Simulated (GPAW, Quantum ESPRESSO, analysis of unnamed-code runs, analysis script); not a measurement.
# V_Cl in LiCl (Fm-3m): levels and formation energies (Quantum ESPRESSO)

At which Fermi levels does V_Cl in LiCl (Fm-3m) change its charge? Model: a cell of 54 host atoms with 1 Cl taken out.

Calculated with Quantum ESPRESSO 7.5; Quantum ESPRESSO plane-wave DFT, PBEsol, GBRV 1.5 PBEsol potentials.

## Step 1: The starting structure

The cell holds 53 atoms: 27 Li and 26 Cl. Cell: a = 10.740 Å, b = 10.740 Å, c = 10.740 Å, α = 60.0°, β = 60.0°, γ = 60.0°. It derives from LiCl (space group Fm-3m). Nearest the centre at fractional (0.500, 0.500, 0.500): Li46 at 2.53 Å, Li50 at 2.53 Å, Li34 at 2.53 Å, Li28 at 2.53 Å, Li44 at 2.53 Å, Li32 at 2.53 Å, Cl26 at 3.58 Å, Cl24 at 3.58 Å.

As a file:

```xyz
53
Lattice="0.0000 7.5947 7.5947 7.5947 0.0000 7.5947 7.5947 7.5947 0.0000" Properties=species:S:1:pos:R:3 pbc="T T T"
Li    0.0000    0.0000    0.0000
Cl    2.5316    2.5316    2.5316
Li    2.5316    2.5316    0.0000
Cl    5.0631    5.0631    2.5316
Li    5.0631    5.0631    0.0000
Cl    7.5947    7.5947    2.5316
Li    2.5316    0.0000    2.5316
Cl    5.0631    2.5316    5.0631
Li    5.0631    2.5316    2.5316
Cl    7.5947    5.0631    5.0631
Li    7.5947    5.0631    2.5316
Cl   10.1262    7.5947    5.0631
Li    5.0631    0.0000    5.0631
Cl    7.5947    2.5316    7.5947
Li    7.5947    2.5316    5.0631
Cl   10.1262    5.0631    7.5947
Li   10.1262    5.0631    5.0631
Cl   12.6578    7.5947    7.5947
Li    0.0000    2.5316    2.5316
Cl    2.5316    5.0631    5.0631
Li    2.5316    5.0631    2.5316
Cl    5.0631    7.5947    5.0631
Li    5.0631    7.5947    2.5316
Cl    7.5947   10.1262    5.0631
Li    2.5316    2.5316    5.0631
Cl    5.0631    5.0631    7.5947
Li    5.0631    5.0631    5.0631
Li    7.5947    7.5947    5.0631
Cl   10.1262   10.1262    7.5947
Li    5.0631    2.5316    7.5947
Cl    7.5947    5.0631   10.1262
Li    7.5947    5.0631    7.5947
Cl   10.1262    7.5947   10.1262
Li   10.1262    7.5947    7.5947
Cl   12.6578   10.1262   10.1262
Li    0.0000    5.0631    5.0631
Cl    2.5316    7.5947    7.5947
Li    2.5316    7.5947    5.0631
Cl    5.0631   10.1262    7.5947
Li    5.0631   10.1262    5.0631
Cl    7.5947   12.6578    7.5947
Li    2.5316    5.0631    7.5947
Cl    5.0631    7.5947   10.1262
Li    5.0631    7.5947    7.5947
Cl    7.5947   10.1262   10.1262
Li    7.5947   10.1262    7.5947
Cl   10.1262   12.6578   10.1262
Li    5.0631    5.0631   10.1262
Cl    7.5947    7.5947   12.6578
Li    7.5947    7.5947   10.1262
Cl   10.1262   10.1262   12.6578
Li   10.1262   10.1262   10.1262
Cl   12.6578   12.6578   12.6578
```

The host's dielectric constants go in as inputs: 3.07 for the electrons alone, 11.74 with the ions, from a response run on this crystal (DFPT, PBEsol, ph.x of Quantum ESPRESSO) at that run's own cell.

The cell's shortest repeat is 10.7 Å.

## Step 2: Quantum ESPRESSO: the charge states

Each charge needs its own total energy at its own relaxed structure. The first state starts from small random displacements of the atoms near the defect, and the others from the structure of a charge already relaxed. A uniform background keeps charged cells neutral.

Method: Quantum ESPRESSO plane-wave DFT, PBEsol, GBRV 1.5 PBEsol potentials. One state in full; the table below says how the others differ.

The input, pw.in:

```
&CONTROL
  calculation = 'relax'
  prefix = 'pwscf'
  outdir = './tmp'
  pseudo_dir = './pseudo'
  tprnfor = .true.
  disk_io = 'low'
  nstep = 70
  forc_conv_thr = 0.00078
  etot_conv_thr = 0.0001
/
&SYSTEM
  ibrav = 0
  nat = 53
  ntyp = 2
  ecutwfc = 40
  ecutrho = 324
  nbnd = 136
  occupations = 'fixed'
  tot_charge = -1
  nosym = .true.
/
&ELECTRONS
  conv_thr = 5d-08
  electron_maxstep = 100
  mixing_beta = 0.5
/
&IONS
  ion_dynamics = 'bfgs'
/
ATOMIC_SPECIES
Li     6.9400 li_pbesol_v1.4.uspp.F.UPF
Cl    35.4500 cl_pbesol_v1.4.uspp.F.UPF
CELL_PARAMETERS angstrom
   0.0000000000    7.5946750278    7.5946750278
   7.5946750278    0.0000000000    7.5946750278
   7.5946750278    7.5946750278    0.0000000000
ATOMIC_POSITIONS crystal
Li     0.0000000000    0.0000000000    0.0000000000
Cl     0.1666666667    0.1666666667    0.1666666667
[... 13 atom lines left out ...]
Cl     0.1683201779    0.8317871849    0.5043174069
[... 5 atom lines left out ...]
Cl     0.5055031425    0.1659851675    0.4968927146
[... 1 atom line left out ...]
Cl     0.5055033345    0.1661593013    0.8312349107
[... 1 atom line left out ...]
Cl     0.4959189489    0.4976913319    0.1705485786
[... 1 atom line left out ...]
Li     0.3298165255    0.3327606208    0.6653733706
Cl     0.4978147699    0.5038713719    0.8291616759
[... 2 atom lines left out ...]
Li     0.3303415304    0.6641512606    0.3386266658
[... 1 atom line left out ...]
Li     0.3368221507    0.6676568545    0.6612522466
[... 9 atom lines left out ...]
Li     0.6664364027    0.3321850688    0.3385514805
Cl     0.8306992588    0.4989072459    0.4981040142
Li     0.6711828249    0.3350107921    0.6642602443
[... 3 atom lines left out ...]
Li     0.6680542376    0.6677206310    0.3277924660
[... 2 atom lines left out ...]
Cl     0.8333333333    0.8333333333    0.8333333333
K_POINTS crystal
1
0.25 0.25 0.25 1.0
```

The input, pp_potential.in:

```
&INPUTPP
  prefix = 'pwscf'
  outdir = './tmp'
  filplot = 'potential.dat'
  plot_num = 11
/
&PLOT
  nfile = 1
  filepp(1) = 'potential.dat'
  iflag = 3
  output_format = 6
  fileout = 'potential.cube'
/
```

Run with:

```console
$ OMP_NUM_THREADS=1 mpirun -n 4 pw.x -in pw.in > pw.out
$ OMP_NUM_THREADS=1 mpirun -n 4 pp.x -in pp_potential.in > pp_potential.out
```

Log:

```text
[shortened: banners, details of potentials and solvers, and blank lines are left out]
     bravais-lattice index     =            0
     lattice parameter (alat)  =      20.2966  a.u.
     unit-cell volume          =    5912.2690 (a.u.)^3
     number of atoms/cell      =           53
     number of atomic types    =            2
     number of electrons       =       264.00
     number of Kohn-Sham states=          136
     kinetic-energy cutoff     =      40.0000  Ry
     charge density cutoff     =     324.0000  Ry
     scf convergence threshold =      5.0E-08
     mixing beta               =       0.5000
     number of iterations used =            8  plain     mixing
     energy convergence thresh.=      1.0E-04
     force convergence thresh. =      7.8E-04
     Exchange-correlation= SLA  PW   PSX  PSC
                           (   1   4  10   8   0   0   0)
     nstep                     =           70
     crystal axes: (cart. coord. in units of alat)
               a(1) = (   0.000000   0.707107   0.707107 )
               a(2) = (   0.707107   0.000000   0.707107 )
               a(3) = (   0.707107   0.707107   0.000000 )
     PseudoPot. # 1 for Li read from file:
     li_pbesol_v1.4.uspp.F.UPF
     Pseudo is Ultrasoft, Zval =  3.0
     PseudoPot. # 2 for Cl read from file:
     cl_pbesol_v1.4.uspp.F.UPF
     Pseudo is Ultrasoft + core correction, Zval =  7.0
[...]
atomic species   valence    mass     pseudopotential
     Li                3.00     6.94000     Li( 1.00)
     Cl                7.00    35.45000     Cl( 1.00)
     No symmetry found
     site n.     atom                  positions (alat units)
[...]
Total force =     0.002640     Total SCF correction =     0.000082
[...]
number of scf cycles    =  17
     number of bfgs steps    =  16
     energy             old  =   -1257.7347722594 Ry
     energy             new  =   -1257.7348920069 Ry
     CASE: energy            _new < energy            _old
     new trust radius        =       0.0104350491 bohr
[...]
ATOMIC_POSITIONS (crystal)
Li               0.0004587216       -0.0000649376        0.0002066499
[...]
Self-consistent Calculation
     iteration #  1     ecut=    40.00 Ry     beta= 0.50
     total energy              =   -1257.73490922 Ry
     estimated scf accuracy    <       0.00004500 Ry
     iteration #  2     ecut=    40.00 Ry     beta= 0.50
[...]
total energy              =   -1257.73492304 Ry
     estimated scf accuracy    <          8.6E-09 Ry
     iteration #  7     ecut=    40.00 Ry     beta= 0.50
[...]
k = 0.1768 0.1768 0.1768 ( 25296 PWs)   bands (ev):
   -41.1835 -41.1817 -41.1810 -41.1791 -41.1751 -41.1746 -41.1732 -41.1724
[...]
highest occupied, lowest unoccupied level (ev):     5.9146    8.3082
!    total energy              =   -1257.73492304 Ry
     estimated scf accuracy    <          2.7E-10 Ry
[...]
convergence has been achieved in   7 iterations
     Forces acting on atoms (cartesian axes, Ry/au):
     atom    1 type  1   force =    -0.00008547   -0.00016023   -0.00007002
[...]
Total force =     0.002030     Total SCF correction =     0.000048
[...]
bfgs converged in  18 scf cycles and  17 bfgs steps
[...]
End of BFGS Geometry Optimization
     Final energy             =   -1257.7349230423 Ry
[...]
ATOMIC_POSITIONS (crystal)
Li               0.0004587216       -0.0000649376        0.0002066499
[...]
JOB DONE.
```

Run time: 18 min. Hardware: 4 MPI ranks of Arm Neoverse V2, shared host; peak memory 2.9 GiB.

The runs, on 4 MPI ranks of Arm Neoverse V2, shared host:

| charge | moment held (μB) | k-points | occupations | outcome | force calls | largest force component (eV/Å) | time |
| --- | --- | --- | --- | --- | --- | --- | --- |
| −1 | no spin | one point at (¼, ¼, ¼) | fixed | converged | 18 | 0.0093 | 18 min |
| +1 | no spin | one point at (¼, ¼, ¼) | fixed | converged | 17 | 0.019 | 17 min |
| 0 | 1 | one point at (¼, ¼, ¼) | fixed | converged | 17 | 0.019 | 34 min |

## Step 3: Corrections and levels

A charged cell interacts with its periodic copies and the background. The energy of a point charge, screened by the host's static dielectric constant, removes the leading part. The potential at far atoms (Gaussian weight of 0.7 Å), less the host's and less the model's, gives a shift, which enters times the charge.

The host is the defect-free supercell at the same k-points; band edges come from the unit cell, dense mesh. Chemical potentials: Cl (Cl2 molecule) and Li (bcc), in the same program.

Quantum ESPRESSO, by state, in eV:

| charge | moment (μB) | energy over the host, electrons at the valence top | point-charge term | shift at far sites | its spread | correction |
| --- | --- | --- | --- | --- | --- | --- |
| −1 | 0 | 460.466 | 0.185 | -0.231 | 0.039 | 0.416 |
| +1 | 0 | 451.804 | 0.185 | -0.215 | 0.042 | -0.030 |
| 0 | 1 | 456.088 | 0.000 | -0.225 | 0.004 | 0.000 |

Potentials at atomic sites for charge −1, some of the atoms:

```
atom  distance from the model charge, at the starting site (Å)  potential less the host's (eV)  point-charge model (eV)
Li34                                                     2.186                           0.394                    0.205
Li46                                                     2.207                           0.383                    0.200
Cl16                                                     3.588                          -0.241                    0.011
Cl31                                                     3.592                          -0.245                    0.010
Cl43                                                     3.593                          -0.240                    0.010
Cl22                                                     3.595                          -0.238                    0.010
Li25                                                     4.354                          -0.347                   -0.032
Li21                                                     4.359                          -0.347                   -0.032
Li52                                                     4.362                          -0.349                   -0.033
 Cl6                                                     5.064                          -0.129                   -0.062
Cl49                                                     5.068                          -0.128                   -0.062
 Li3                                                     5.661                          -0.276                   -0.059
Li23                                                     5.662                          -0.290                   -0.059
Li19                                                     5.663                          -0.279                   -0.059
Li38                                                     5.665                          -0.290                   -0.059
 Cl2                                                     6.198                          -0.322                   -0.062
 Cl4                                                     6.200                          -0.326                   -0.062
Cl35                                                     6.201                          -0.323                   -0.062
```

Levels between the charges obtained, the lowest state of each, in eV from the valence top:

| level | corrected | uncorrected |
| --- | --- | --- |
| (+1/0) | 4.314 | 4.284 |
| (0/−1) | 4.794 | 4.378 |

Limit set by the element alone; other compounds of these elements are not counted. Chemical potentials from the elements' reference states: Cl 0.00 eV, Li -3.77 eV. Formation energies (Cl-rich), with the Fermi level at the valence top and at the conduction bottom (gap 6.35 eV):

```csv
charge,at valence top (eV),at conduction bottom (eV),correction included (eV)
+1,0.11,6.46,-0.03
0,4.43,4.43,0.00
−1,9.22,2.87,0.42
```

| Fermi level (eV) | lowest formation energy (eV) |
| --- | --- |
| 0.00 | 0.11 |
| 0.58 | 0.69 |
| 1.15 | 1.26 |
| 1.73 | 1.84 |
| 2.31 | 2.42 |
| 2.88 | 3.00 |
| 3.47 | 3.58 |
| 4.04 | 4.15 |
| 4.62 | 4.43 |
| 5.20 | 4.02 |
| 5.77 | 3.45 |
| 6.35 | 2.87 |

Limit set by the element alone; other compounds of these elements are not counted. Chemical potentials from the elements' reference states: Li 0.00 eV, Cl -3.77 eV. Formation energies (Li-rich), with the Fermi level at the valence top and at the conduction bottom (gap 6.35 eV):

| charge | at valence top (eV) | at conduction bottom (eV) | correction included (eV) |
| --- | --- | --- | --- |
| +1 | -3.66 | 2.69 | -0.03 |
| 0 | 0.66 | 0.66 | 0.00 |
| −1 | 5.45 | -0.90 | 0.42 |

Fermi level (eV), lowest formation energy (eV) and a bar from the least value:
```
     0.00      -3.66 
     0.58      -3.08 ####
     1.15      -2.51 ########
     1.73      -1.93 ############
     2.31      -1.35 ################
     2.88      -0.77 ####################
     3.47      -0.19 ########################
     4.04       0.38 ############################
     4.62       0.66 ##############################
     5.20       0.25 ###########################
     5.77      -0.32 #######################
     6.35      -0.90 ###################
```

## Step 4: Summary of results

| Quantity | Value |
| --- | --- |
| gap of the host | 6.35 eV |
| level (plus 1/0) | 4.31 eV above the valence top |
| level (0/minus 1) | 4.79 eV above the valence top |
| formation energy at charge plus 1, Fermi level at the valence top, the exchanged atoms from their elements | 0.11 eV |
| formation energy at charge 0, Fermi level at the valence top, the exchanged atoms from their elements | 4.43 eV |
| formation energy at charge minus 1, Fermi level at the valence top, the exchanged atoms from their elements | 9.22 eV |

**Reading.** With Quantum ESPRESSO, V_Cl has (+1/0) at 4.31 and (0/−1) at 4.79 eV above the valence top, in a gap of 6.35 eV (charges −1 to +1 were run). The largest correction, 0.416 eV at charge −1, is 0.185 eV from the point charge and 0.231 eV from the shift. At this k-point the host supercell misses the unit cell's energy on a dense mesh by 0.016 eV an atom, so the levels may move on a mesh. Under Li-rich conditions the lowest formation energy of the charges run is negative for Fermi levels from 0.00 to 3.66 eV and from 5.45 to 6.35 eV. The elemental reference is the Cl2 molecule, taken at 0 K, with no correction of the binding and no zero-point energy. Limits: one k-point off the zone centre stands for the whole zone; PBEsol makes the gap too small and tends to spread out bound carriers.

[Logs are printed without paths, hosts, clocks, repeated set-up lines and the standing remarks that a program may print on its own settings, such as how far it seeks lower states.]

[Hosts, paths, dates, database ids (printed as entryN), source tags and the programs' standing remarks are cut or masked in the printed files.]

[Where a table of states has a column of steps, it counts the stored structures, which are thinned; the runs took as many ionic steps or more.]

[For some hosts the program warned that the k-mesh of the response run may be too coarse for force constants and the static dielectric constant; such warnings are not shown here.]
